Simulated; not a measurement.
# CaO (Fm-3m): La_Ca, q = −1

How does the lattice of CaO (Fm-3m) respond to La_Ca at charge −1, and which states lie at the filling edge? The model is a cell of 54 host atoms with 1 Ca taken out and 1 La put in.

Calculated with an electronic-structure code; plane-wave PAW DFT, r2SCAN; relaxation and single points of a defect supercell at fixed charge in a uniform background.

### 1. Starting point

The cell holds 54 atoms: 26 Ca, 27 O and 1 La. Cell: a = 10.173 Å, b = 10.173 Å, c = 10.173 Å, α = 60.0°, β = 60.0°, γ = 60.0°. It derives from CaO (space group Fm-3m). Nearest the centre at fractional (0.667, 0.667, 0.333): La51 at 0.00 Å, O28 at 2.40 Å, O44 at 2.40 Å, O32 at 2.40 Å, O34 at 2.40 Å, O46 at 2.40 Å, O50 at 2.40 Å, Ca21 at 3.39 Å. The cell carries charge −1.

The host's dielectric constants go in as inputs: 3.85 for the electrons alone, 16.67 with the ions, computed on the host (DFPT, PBEsol, on the r2SCAN cell), and a cell off the functional's own equilibrium shifts the ionic part.

The cell's shortest repeat is 10.2 Å.

The total moment is held at 2 μB.

### 2. Relaxing the atoms, r2SCAN

Each atom starts 0.05 Å or so off its site in a random direction: a symmetric start keeps its symmetry, and would miss off-centre moves and Jahn–Teller distortions. Forces are taken at one point at (¼, ¼, ¼). The cell holds 1 electron more than the neutral one, with a uniform background that keeps it neutral on the whole. The moment is locked at 2 μB to get this spin state; other moments, where tried, are runs of their own.

File qm1_M2.relax/input.yaml:

```yaml
crystal:
  lattice:
    - [0.0, 7.19307716, 7.19307716]
    - [7.19307716, 0.0, 7.19307716]
    - [7.19307716, 7.19307716, 0.0]
  atoms:
    - { symbol: Ca, position: [0.0, 0.0, 0.0] }
    - { symbol: O, position: [0.16666667, 0.16666667, 0.16666667] }
    - { symbol: Ca, position: [0.0, 0.0, 0.33333333] }
    - { symbol: O, position: [0.16666667, 0.16666667, 0.5] }
    - { symbol: Ca, position: [0.0, 0.0, 0.66666667] }
    - { symbol: O, position: [0.16666667, 0.16666667, 0.83333333] }
    - { symbol: Ca, position: [0.0, 0.33333333, 0.0] }
    - { symbol: O, position: [0.16666667, 0.5, 0.16666667] }
    - { symbol: Ca, position: [0.0, 0.33333333, 0.33333333] }
    - { symbol: O, position: [0.16666667, 0.5, 0.5] }
    - { symbol: Ca, position: [0.0, 0.33333333, 0.66666667] }
    - { symbol: O, position: [0.16666667, 0.5, 0.83333333] }
    - { symbol: Ca, position: [0.0, 0.66666667, 0.0] }
    - { symbol: O, position: [0.16666667, 0.83333333, 0.16666667] }
    - { symbol: Ca, position: [0.0, 0.66666667, 0.33333333] }
    - { symbol: O, position: [0.16666667, 0.83333333, 0.5] }
    - { symbol: Ca, position: [0.0, 0.66666667, 0.66666667] }
    - { symbol: O, position: [0.16666667, 0.83333333, 0.83333333] }
    - { symbol: Ca, position: [0.33333333, 0.0, 0.0] }
    - { symbol: O, position: [0.5, 0.16666667, 0.16666667] }
    - { symbol: Ca, position: [0.33333333, 0.0, 0.33333333] }
    - { symbol: O, position: [0.5, 0.16666667, 0.5] }
    - { symbol: Ca, position: [0.33333333, 0.0, 0.66666667] }
    - { symbol: O, position: [0.5, 0.16666667, 0.83333333] }
    - { symbol: Ca, position: [0.33333333, 0.33333333, 0.0] }
    - { symbol: O, position: [0.5, 0.5, 0.16666667] }
    - { symbol: Ca, position: [0.33333333, 0.33333333, 0.33333333] }
    - { symbol: O, position: [0.5, 0.5, 0.5] }
    - { symbol: Ca, position: [0.33333333, 0.33333333, 0.66666667] }
    - { symbol: O, position: [0.5, 0.5, 0.83333333] }
    - { symbol: Ca, position: [0.33333333, 0.66666667, 0.0] }
    - { symbol: O, position: [0.5, 0.83333333, 0.16666667] }
    - { symbol: Ca, position: [0.33333333, 0.66666667, 0.33333333] }
    - { symbol: O, position: [0.5, 0.83333333, 0.5] }
    - { symbol: Ca, position: [0.33333333, 0.66666667, 0.66666667] }
    - { symbol: O, position: [0.5, 0.83333333, 0.83333333] }
    - { symbol: Ca, position: [0.66666667, 0.0, 0.0] }
    - { symbol: O, position: [0.83333333, 0.16666667, 0.16666667] }
    - { symbol: Ca, position: [0.66666667, 0.0, 0.33333333] }
    - { symbol: O, position: [0.83333333, 0.16666667, 0.5] }
    - { symbol: Ca, position: [0.66666667, 0.0, 0.66666667] }
    - { symbol: O, position: [0.83333333, 0.16666667, 0.83333333] }
    - { symbol: Ca, position: [0.66666667, 0.33333333, 0.0] }
    - { symbol: O, position: [0.83333333, 0.5, 0.16666667] }
    - { symbol: Ca, position: [0.66666667, 0.33333333, 0.33333333] }
    - { symbol: O, position: [0.83333333, 0.5, 0.5] }
    - { symbol: Ca, position: [0.66666667, 0.33333333, 0.66666667] }
    - { symbol: O, position: [0.83333333, 0.5, 0.83333333] }
    - { symbol: Ca, position: [0.66666667, 0.66666667, 0.0] }
    - { symbol: O, position: [0.83333333, 0.83333333, 0.16666667] }
    - { symbol: La, position: [0.66666667, 0.66666667, 0.33333333] }
    - { symbol: O, position: [0.83333333, 0.83333333, 0.5] }
    - { symbol: Ca, position: [0.66666667, 0.66666667, 0.66666667] }
    - { symbol: O, position: [0.83333333, 0.83333333, 0.83333333] }
  host:
    repeats: [3, 3, 3]
    atoms:
      - { symbol: Ca, position: [0.0, 0.0, 0.0] }
      - { symbol: O, position: [0.5, 0.5, 0.5] }
total_charge: -1
basis:
  ecutwfc: 500
  xc_grid: 2
hamiltonian:
  xc: r2scan
  pseudopotentials: { kind: paw, paw: { folder: soft_1 } }
kpoints:
  mp_grid: { grid: [1, 1, 1], shift: [0.25, 0.25, 0.25] }
magnetization:
  spin_polarized: true
  initial_magnetization: 2
  spin_locking: { lock_magnetization: hard }
scf:
  occupations: { method: fixed }
  max_iter: 60
output:
  forces: true
  charged_corrections:
    epsilon: 3.85
    static_epsilon: 16.67
    defect_position: [0.666667, 0.666667, 0.333333]
relax:
  f_tol: 0.02
  max_steps: 80
  random_displacement: { amplitude: 0.05, seed: 9804 }
checkpoint:
  write: "../qm1_M2.relax.run"
  compress: false
  write_wavefunctions: true
  write_every: 100000
```

The run is started by

```sh
$ dft run input.yaml --threads 4 --pin off --max-ram 7536MiB --backend cpu --events-out ev --progress --plain --runs-dir out
```

Numbers of over 12 decimals in the logs are rounded to 6 here.

The program printed:

```text
[... repeated set-up lines and file paths are left out, and long positions are rounded to six places ...]
Warning: This run holds its total moment fixed (magnetization.spin_locking.lock_magnetization: hard) and mixes its density by anderson or broyden (scf.mixing.algorithm, typed or taken by auto). [...]
Engine: dft, aarch64-unknown-linux-gnu
Pseudopotentials: kind: paw
Pseudopotential: Ca, paw, valence charge 10, recommended cutoff 500 eV (meta_gga), soft_1/Ca.paw
Pseudopotential: O, paw, valence charge 6, recommended cutoff 500 eV (meta_gga), soft_1/O.paw
Pseudopotential: La, paw, valence charge 11, recommended cutoff 500 eV (meta_gga), soft_1/La.paw
Functional definition: r2SCAN
  parameter k0 = 0.174
  parameter k1 = 0.065
  parameter a1 = 4.9479
  exchange = r2scan_x(k0 = k0, k1 = k1, a1 = a1)
  correlation = r2scan_c
Crystal: 54 atoms, lattice volume = 744.345 Å³
Basis set: ecut = 500 eV, 18883 PW (Γ), exchange–correlation on 150×150×150 points (8 copies of the dense FFT grid, shifted against one another)
Bands: 272, of which v1, the nominal top of the filled ones, is band 217 counted from 1 (216 counted from 0)
Symmetry: 1 space group operations
k-points: 1
Non-local potential: Ca, projectors of the file, l = 0: 3, l = 1: 2, l = 2: 2
Non-local potential: O, projectors of the file, l = 0: 2, l = 1: 2, l = 2: 1
Non-local potential: La, projectors of the file, l = 0: 3, l = 1: 2, l = 2: 2, l = 3: 3
PAW form: soft (Blöchl's): semilocal exchange-correlation on the pseudo side does not see the compensation charge
PAW frozen core: Ca, regenerated for the run's functional (the file was generated under x = pbe(κ = 0.804, μ = 0.219515), c = pbe(β = 0.066725))
PAW frozen core: O, regenerated for the run's functional (the file was generated under x = pbe(κ = 0.804, μ = 0.219515), c = pbe(β = 0.066725))
PAW frozen core: La, regenerated for the run's functional (the file was generated under x = pbe(κ = 0.804, μ = 0.219515), c = pbe(β = 0.066725))
PAW one-centre angular grid: Ca, 302 points (default); XC on 160 Gauss nodes
PAW one-centre angular grid: O, 302 points (default); XC on 160 Gauss nodes
PAW one-centre angular grid: La, 974 points (default); XC on 160 Gauss nodes
Initial density: superposition of atomic densities (chi_scale 0.1, normalization cell, long waves kept (reshape's long-wave potential 0.03 eV rms))
Starting moments: Σ|m| = 2 μB on 54 of 54 sites
Initial wavefunctions: pseudopotential atomic-orbital guess
Functional: x = r2scan, c = r2scan; τ floored in thin density (d = 2e-4 eV/Å³)
SCF iter   1: F=—  HF=-69072.747377 eV  |F-HF|=—  |Δ(HF+E_count)|=         —  Δρ=4.56e-2 (↑4.56e-2 ↓4.41e-2)  dr2=5.06e1  dr2_τ=3.07e-1  dr2_m=3.46e-2  M=2.000 μB ∫|m|=2.003 μB  β_m=1.20  ethr=3.10e-3  ⟨swp⟩=8.0  Hψ=2322  notcnv=0  defer=104
preconditioner: auto → Resta (q_TF=auto, 2.494 Å⁻¹)  ε∞=3.2  [insulator: Δε(μ)=0.024 eV  Ē_g=17.712 eV  n_scr=180 (ndim 8)  ℏωp=26.5 eV  f_vac=0.000  ε∞_Penn≈3.2]
spin=Collinear: Resta preconditioning applied to the charge; magnetization (m = ρ↑ − ρ↓) channel mixes plain (no charge-response kernel on spin).
SCF iter   2: F=—  HF=-69067.585034 eV  |F-HF|=—  |Δ(HF+E_count)|=    5.16e0  Δρ=1.84e-2 (↑1.84e-2 ↓1.84e-2)  dr2=9.92e0  dr2_τ=2.17e-1  dr2_m=1.48e-3  M=2.000 μB ∫|m|=2.038 μB  β_m=1.20  ethr=3.10e-3  ⟨swp⟩=3.0  Hψ=1409  notcnv=0  defer=102  κ⁻¹=1.0e0(r=1)
SCF iter   3: F=—  HF=-69067.574067 eV  |F-HF|=—  |Δ(HF+E_count)|=   1.10e-2  Δρ=1.15e-2 (↑1.15e-2 ↓1.15e-2)  dr2=4.24e0  dr2_τ=4.64e-2  dr2_m=2.53e-4  M=2.000 μB ∫|m|=2.081 μB  β_m=1.20  ethr=2.29e-3  ⟨swp⟩=3.0  Hψ=924  notcnv=0  defer=102  κ⁻¹=3.1e-2(r=2)
SCF iter   4: F=—  HF=-69068.872889 eV  |F-HF|=—  |Δ(HF+E_count)|=    1.30e0  Δρ=4.54e-3 (↑4.52e-3 ↓4.54e-3)  dr2=5.46e-1  dr2_τ=7.92e-3  dr2_m=2.92e-4  M=2.000 μB ∫|m|=2.185 μB  β_m=1.20  ethr=9.77e-4  ⟨swp⟩=2.0  Hψ=947  notcnv=0  defer=99  κ⁻¹=6.9e-3(r=3)
SCF iter   5: F=—  HF=-69069.037892 eV  |F-HF|=—  |Δ(HF+E_count)|=   1.65e-1  Δρ=2.59e-3 (↑2.58e-3 ↓2.59e-3)  dr2=1.10e-1  dr2_τ=2.89e-3  dr2_m=4.20e-5  M=2.000 μB ∫|m|=2.198 μB  β_m=1.20  ethr=1.26e-4  ⟨swp⟩=3.0  Hψ=783  notcnv=0  defer=105  κ⁻¹=7.4e-4(r=4)
SCF iter   6: F=—  HF=-69069.070947 eV  |F-HF|=—  |Δ(HF+E_count)|=   3.31e-2  Δρ=5.62e-4 (↑5.62e-4 ↓5.45e-4)  dr2=6.19e-3  dr2_τ=1.47e-4  dr2_m=6.09e-5  M=2.000 μB ∫|m|=2.188 μB  β_m=1.20  ethr=2.53e-5  ⟨swp⟩=3.5  Hψ=840  notcnv=0  defer=106  κ⁻¹=1.1e-4(r=5)
SCF iter   7: F=—  HF=-69069.076153 eV  |F-HF|=—  |Δ(HF+E_count)|=   5.21e-3  Δρ=2.51e-4 (↑2.51e-4 ↓2.49e-4)  dr2=8.25e-4  dr2_τ=4.41e-5  dr2_m=1.04e-5  M=2.000 μB ∫|m|=2.190 μB  β_m=1.20  ethr=1.43e-6  ⟨swp⟩=2.5  Hψ=824  notcnv=0  defer=106  κ⁻¹=2.3e-5(r=6)
SCF iter   8: F=—  HF=-69069.077208 eV  |F-HF|=—  |Δ(HF+E_count)|=   1.06e-3  Δρ=1.63e-4 (↑1.63e-4 ↓1.62e-4)  dr2=3.04e-4  dr2_τ=1.84e-5  dr2_m=2.74e-6  M=2.000 μB ∫|m|=2.188 μB  β_m=1.20  ethr=1.90e-7  ⟨swp⟩=3.0  Hψ=980  notcnv=0  defer=106  κ⁻¹=3.8e-6(r=7)
SCF iter   9: F=—  HF=-69069.077644 eV  |F-HF|=—  |Δ(HF+E_count)|=   4.35e-4  Δρ=6.76e-5 (↑6.55e-5 ↓6.76e-5)  dr2=6.00e-5  dr2_τ=2.77e-6  dr2_m=7.68e-7  M=2.000 μB ∫|m|=2.184 μB  β_m=1.20  ethr=7.00e-8  ⟨swp⟩=2.0  Hψ=884  notcnv=0  defer=106  κ⁻¹=1.1e-6(r=8)
SCF iter  10: F=—  HF=-69069.077698 eV  |F-HF|=—  |Δ(HF+E_count)|=   5.46e-5  Δρ=2.21e-5 (↑1.97e-5 ↓2.21e-5)  dr2=1.07e-5  dr2_τ=1.51e-7  dr2_m=1.28e-7  M=2.000 μB ∫|m|=2.183 μB  β_m=1.20  ethr=1.38e-8  ⟨swp⟩=2.5  Hψ=884  notcnv=0  defer=106  κ⁻¹=1.3e-6(r=8)
SCF iter  11: F=—  HF=-69069.077702 eV  |F-HF|=—  |Δ(HF+E_count)|=   4.12e-6  Δρ=1.02e-5 (↑1.02e-5 ↓8.23e-6)  dr2=2.01e-6  dr2_τ=3.21e-8  dr2_m=7.36e-8  M=2.000 μB ∫|m|=2.183 μB  β_m=1.20  ethr=2.30e-9  ⟨swp⟩=4.0  Hψ=1561  notcnv=0  κ⁻¹=3.4e-7(r=8)
SCF iter  12: F=-69069.077703 eV  HF=-69069.077703 eV  |F-HF|=2.16e-7  |Δ(HF+E_count)|=   7.33e-7  Δρ=7.11e-6 (↑7.11e-6 ↓5.57e-6)  dr2=1.29e-6  dr2_τ=9.29e-9  dr2_m=2.08e-8  M=2.000 μB ∫|m|=2.183 μB  ethr=4.64e-10  ⟨swp⟩=3.5  Hψ=1291  notcnv=0
SCF 1 converged in 12 iterations: F = -69069.077703 eV  dr2 = 1.29e-6
  greatest PAW one-centre occupation: 0.995 electrons in one spin orbital (limit 2), on the Ca atom at site 2 (counted from 0), in its partial waves of l = 0
relax step   1: F+E_penalty+E_count = -69069.07770285 eV  Δ(F+E_penalty+E_count) = +0.000e0 eV  max|allowed force component| = 8.479e-1 eV/Å  Δτ_max = 0.0000 Å  (12 SCF iters, dr2 threshold 1.00e-5 eV, accepted)
[... the SCF cycles and remarks between the steps are left out from here to the last step ...]
[...]
SCF iter   4: F=—  HF=-69069.754758 eV  |F-HF|=—  |Δ(HF+E_count)|=   9.36e-6  Δρ=3.83e-5 (↑3.39e-5 ↓3.83e-5)  dr2=5.16e-5  dr2_τ=1.60e-7  dr2_m=4.45e-8  M=2.000 μB ∫|m|=2.158 μB  β_m=1.20  ethr=2.73e-8  ⟨swp⟩=2.5  Hψ=828  notcnv=0  defer=100  κ⁻¹=5.3e-3(r=3)
SCF iter   5: F=—  HF=-69069.756192 eV  |F-HF|=—  |Δ(HF+E_count)|=   1.43e-3  Δρ=9.60e-6 (↑9.58e-6 ↓9.60e-6)  dr2=2.19e-6  dr2_τ=2.97e-8  dr2_m=5.61e-8  M=2.000 μB ∫|m|=2.158 μB  β_m=1.20  ethr=1.19e-8  ⟨swp⟩=2.0  Hψ=823  notcnv=0  defer=100  κ⁻¹=5.2e-4(r=4)
SCF iter   6: F=—  HF=-69069.756192 eV  |F-HF|=—  |Δ(HF+E_count)|=   3.04e-7  Δρ=5.53e-6 (↑5.31e-6 ↓5.53e-6)  dr2=7.92e-7  dr2_τ=5.64e-9  dr2_m=3.26e-9  M=2.000 μB ∫|m|=2.158 μB  β_m=1.20  ethr=5.04e-10  ⟨swp⟩=2.5  Hψ=828  notcnv=0  defer=100  κ⁻¹=2.2e-4(r=5)
SCF iter   7: F=—  HF=-69069.756192 eV  |F-HF|=—  |Δ(HF+E_count)|=   5.53e-8  Δρ=2.58e-6 (↑2.58e-6 ↓2.30e-6)  dr2=1.29e-7  dr2_τ=1.65e-9  dr2_m=1.07e-8  M=2.000 μB ∫|m|=2.158 μB  β_m=1.20  ethr=1.82e-10  ⟨swp⟩=2.0  Hψ=823  notcnv=0  defer=100  κ⁻¹=1.8e-4(r=6)
SCF iter   8: F=—  HF=-69069.756192 eV  |F-HF|=—  |Δ(HF+E_count)|=   1.00e-7  Δρ=1.59e-6 (↑1.59e-6 ↓1.04e-6)  dr2=5.39e-8  dr2_τ=4.76e-10  dr2_m=4.96e-9  M=2.000 μB ∫|m|=2.158 μB  β_m=1.20  ethr=2.30e-11  ⟨swp⟩=4.0  Hψ=1369  notcnv=0  κ⁻¹=3.1e-5(r=7)
SCF iter   9: F=—  HF=-69069.756192 eV  |F-HF|=—  |Δ(HF+E_count)|=   4.91e-8  Δρ=9.11e-7 (↑9.11e-7 ↓6.54e-7)  dr2=1.25e-8  dr2_τ=1.78e-10  dr2_m=1.67e-9  M=2.000 μB ∫|m|=2.158 μB  β_m=1.20  ethr=1.24e-11  ⟨swp⟩=3.5  Hψ=1370  notcnv=0  κ⁻¹=1.6e-5(r=8)
SCF iter  10: F=-69069.756193 eV  HF=-69069.756193 eV  |F-HF|=1.34e-9  |Δ(HF+E_count)|=   2.10e-8  Δρ=5.41e-7 (↑5.41e-7 ↓4.63e-7)  dr2=5.35e-9  dr2_τ=8.79e-11  dr2_m=3.15e-10  M=2.000 μB ∫|m|=2.158 μB  ethr=2.88e-12  ⟨swp⟩=4.0  Hψ=1368  notcnv=0
SCF 14 converged in 10 iterations: F = -69069.756193 eV  dr2 = 5.35e-9
relax step  14: F+E_penalty+E_count = -69069.75619252 eV  Δ(F+E_penalty+E_count) = -4.490e-5 eV  max|allowed force component| = 4.244e-3 eV/Å  Δτ_max = 0.0019 Å  (10 SCF iters, accepted)
NSCF: frozen V_eff on 1 k-points
the band table was solved once a step of the walk had ended and its energy, with any forces and stress, was formed, with the checks that follow a solve (2496 applications of the Hamiltonian). They found nothing against the state; [...]
iter 1 solved again at ethr=1.23e-12 eV; its pass at ethr=3.10e-3 eV (dr2=5.35e-9 eV) is discarded
SCF iter   1: F=—  HF=-69069.756193 eV  |F-HF|=—  |Δ(HF+E_count)|=         —  Δρ=5.41e-7 (↑5.41e-7 ↓4.63e-7)  dr2=5.35e-9  dr2_τ=8.77e-11  dr2_m=3.16e-10  M=2.000 μB ∫|m|=2.158 μB  β_m=1.20  ethr=1.23e-12  ⟨swp⟩=2.0  Hψ=1942  notcnv=0
SCF iter   2: F=-69069.756193 eV  HF=-69069.756193 eV  |F-HF|=2.76e-10  |Δ(HF+E_count)|=   3.10e-9  Δρ=4.87e-7 (↑4.87e-7 ↓3.42e-7)  dr2=5.41e-9  dr2_τ=4.67e-11  dr2_m=1.34e-10  M=2.000 μB ∫|m|=2.158 μB  ethr=1.23e-12  ⟨swp⟩=3.0  Hψ=943  notcnv=0
SCF 15 converged in 2 iterations: F = -69069.756193 eV  dr2 = 5.41e-9
NSCF: frozen V_eff on 1 k-points
the band table was solved once a step of the walk had ended and its energy, with any forces and stress, was formed, with the checks that follow a solve (1780 applications of the Hamiltonian). They found nothing against the state; [...]
SCF converged after 2 iterations
Stability not checked: this state was not tested for a lower state beside it, because the mixer in use, unlike msr1, does not test its closes by its own steps (another_mixer; see scf.mixing.algorithm and scf.lower_state_search)
Magnetization: 2.0000 μB (218.0000 up, 216.0000 down)
Absolute magnetization: 2.1665 μB (∫|ρ↑−ρ↓|, with the PAW one-centre terms)
Spin contamination: 0.0029 ħ² per cell (⟨S²⟩ above its minimum at these occupations)
Per-site moments (μB) at R_I (Å): [(0.018965, 0.957878), (-0.000855307, 0.981039), (0.010585, 0.985447), [... 51 left out ...]
Free energy (F): -69069.756193 eV
Harris-Foulkes:  -69069.756193 eV  (|F-HF|=2.76e-10)
Internal energy: -69069.756193 eV  (E = F + TS)
E sigma→0 (E₀):  -69069.756193 eV
Fermi energy:    11.945816 (↑ 11.945816, ↓ 7.552868) eV
--- Per-component energies (eV) ---
  E_band       = -2854.207723
  E_kinetic    = 11485.958384
  E_local      = -23496.278907  (includes V_loc(G=0)·N_el)
  E_nonlocal   = 3813.961688
  E_hartree    = 7830.040194
  E_xc         = -5424.967816
  E_vxc        = -7690.807964  (∫ρ·V_xc dr)
  E_paw        = -32536.219254  (= ΣΔE_a)
  E_vpaw       = -3097.280862  (= ΣTr[D̂ρ^β])
  E_aug_tail   = 0.007274  (compensation charges beyond the density's cutoff)
  E_vtau       = 470.152159  (kinetic-family band-sum trace: ∫τ·v_τ [+ j·A + Jᵃ·Aᵃ] dr)
  E_ewald      = -30735.726263
  E_core_change = -6.531491  (= ΣΔE_core)
  E_smearing   = -0.000000  (= −TS)
  E_closure    = 0.000000  (closes the sum)
  E_deformation_potential = -19.665469  (in the stress; not in F)
  Σ components = -69069.756193   (vs F -69069.756193, Δ=0.00e0)
--- Forces (eV/Å), atoms counted from 1 ---
  atom   1  Ca    -0.00132080     0.00054389    -0.00062760
  atom   2  O     -0.00217604    -0.00022815    -0.00075609
  [... 25 atoms left out ...]
  atom  28  O     -0.00293526    -0.00059625     0.00165674
  [... 3 atoms left out ...]
  atom  32  O     -0.00158038     0.00420302    -0.00085606
  atom  33  Ca    -0.00236100    -0.00124747    -0.00003485
  atom  34  O      0.00163179    -0.00078811     0.00071157
  atom  35  Ca     0.00033534     0.00050063    -0.00180844
  [... 8 atoms left out ...]
  atom  44  O     -0.00434952    -0.00055264    -0.00161782
  atom  45  Ca    -0.00210540     0.00015808    -0.00027260
  atom  46  O     -0.00201739    -0.00216985    -0.00130554
  [... 3 atoms left out ...]
  atom  50  O     -0.00039975     0.00076999    -0.00492475
  atom  51  La    -0.00128640    -0.00204799     0.00123909
  [... 3 atoms left out ...]
  max |Σ_I F_I| component: 8.49e-2 eV/Å
--- Charged-cell corrections in eV (Makov–Payne, q = -1.000 e, ε = 16.670) ---
  F (periodic)     = -69069.756193  (uncorrected; the corrections below are reported, never added to it)
  E_corr1          = +0.137647  (monopole, q²α_M/2εL)
  F Makov-Payne    = -69069.618545  (F + E_corr1; no measured alignment; for a localised charge, not one spread in a band: unchecked)
  no potential alignment in this run, which stands beside a crystal: run the host's input off dft write-host-input, and read the two finished runs by dft place-levels (neither reads a slab, a wire or a sheet, whose cell leaves a vacuum)
--- Band table (eV) ---
  k-point 0 ↑: bands = ["-31.3074", "-31.2777", "-31.2596", "-31.2523", [... 264 left out ...] "15.7693", "15.8394", "15.8664", "16.0373"]
  k-point 0 ↓: bands = ["-31.2829", "-31.2570", "-31.2398", "-31.2308", [... 264 left out ...] "15.8321", "15.8965", "15.9082", "16.1423"]
--- Relaxed structure (14 steps of the walk, 11 accepted, 0 SCFs on fresh bases) ---
  F+E_penalty+E_count = -69069.75619252 eV   max|allowed force component| = 4.244e-3 eV/Å
  atoms:
    - { symbol: Ca, position: [0.000858, 0.000347, -0.001499] }
    - { symbol: O, position: [0.166674, 0.165863, 0.166728] }
    [... 25 atoms left out ...]
    - { symbol: O, position: [0.495950, 0.491160, 0.507256] }
    [... 3 atoms left out ...]
    - { symbol: O, position: [0.495956, 0.840000, 0.158359] }
    - { symbol: Ca, position: [0.333079, 0.665762, 0.333049] }
    - { symbol: O, position: [0.496252, 0.836983, 0.504311] }
    - { symbol: Ca, position: [0.330758, 0.666032, 0.667839] }
    [... 8 atoms left out ...]
    - { symbol: O, position: [0.837599, 0.494594, 0.161801] }
    - { symbol: Ca, position: [0.665949, 0.330616, 0.332944] }
    - { symbol: O, position: [0.837961, 0.491574, 0.507621] }
    [... 3 atoms left out ...]
    - { symbol: O, position: [0.837994, 0.840394, 0.158733] }
    - { symbol: La, position: [0.666939, 0.665802, 0.333023] }
    [... 3 atoms left out ...]
```

It took 8.2 min on 4 threads of Arm Neoverse V2, shared host; peak memory 3.3 GiB.

Step by step:

| step | energy less that of the first step (eV) | largest force component (eV/Å) |
| --- | --- | --- |
| 1 | 0.0000 | 0.8479 |
| 2 | -0.0288 | 0.8867 |
| 3 | -0.6680 | 0.1346 |
| 4 | -0.6685 | 0.1340 |
| 5 | -0.6754 | 0.0671 |
| 6 | -0.6754 | 0.0711 |
| 7 | -0.6754 | 0.0672 |
| 8 | -0.6754 | 0.0711 |
| 9 | -0.6774 | 0.0511 |
| 10 | -0.6762 | 0.0595 |
| 11 | -0.6782 | 0.0119 |
| 12 | -0.6784 | 0.0083 |
| 13 | -0.6784 | 0.0053 |
| 14 | -0.6785 | 0.0042 |

Relaxation steps 6, 8, 10 were tried and not accepted.

The atoms that moved most (Å, from the sites as typed, ahead of the random displacement, the mean shift of all atoms taken out):

| atom | dx | dy | dz | length |
| --- | --- | --- | --- | --- |
| O50 | 0.003 | -0.023 | 0.089 | 0.092 |
| O32 | -0.003 | -0.089 | 0.023 | 0.092 |
| O46 | 0.003 | 0.088 | -0.023 | 0.091 |
| O28 | -0.003 | 0.023 | -0.088 | 0.091 |
| O34 | 0.066 | 0.004 | 0.004 | 0.066 |
| O44 | -0.065 | -0.004 | -0.004 | 0.065 |
| Ca37 | 0.000 | -0.023 | 0.023 | 0.032 |
| Ca47 | 0.000 | 0.023 | -0.022 | 0.032 |

The largest force component ends at 0.0042 eV/Å, within the tolerance of 0.02 eV/Å. The energy fell by 0.68 eV, counted from the randomly displaced start.

Neighbours of La51 at the end:

| atom | distance (Å) |
| --- | --- |
| O44 | 2.463 |
| O34 | 2.463 |
| O46 | 2.486 |
| O28 | 2.486 |
| O32 | 2.486 |
| O50 | 2.486 |
| Ca15 | 3.396 |
| Ca33 | 3.396 |
| Ca35 | 3.413 |
| Ca21 | 3.413 |
| Ca13 | 3.413 |
| Ca9 | 3.414 |
| Ca53 | 3.415 |
| Ca39 | 3.415 |
| Ca45 | 3.415 |
| Ca49 | 3.415 |

(Continued in part 2 of 2.)

[Logs are printed without paths, hosts, clocks, repeated set-up lines and the standing remarks that a program may print on its own settings, such as how far it seeks lower states.]

[Hosts, paths, dates, database ids (printed as entryN), source tags and the programs' standing remarks are cut or masked in the printed files.]

[A defect's name tells the site on which it was built; relaxed atoms can leave that site.]

[For some hosts the program warned that the k-mesh of the response run may be too coarse for force constants and the static dielectric constant; such warnings are not shown here.]
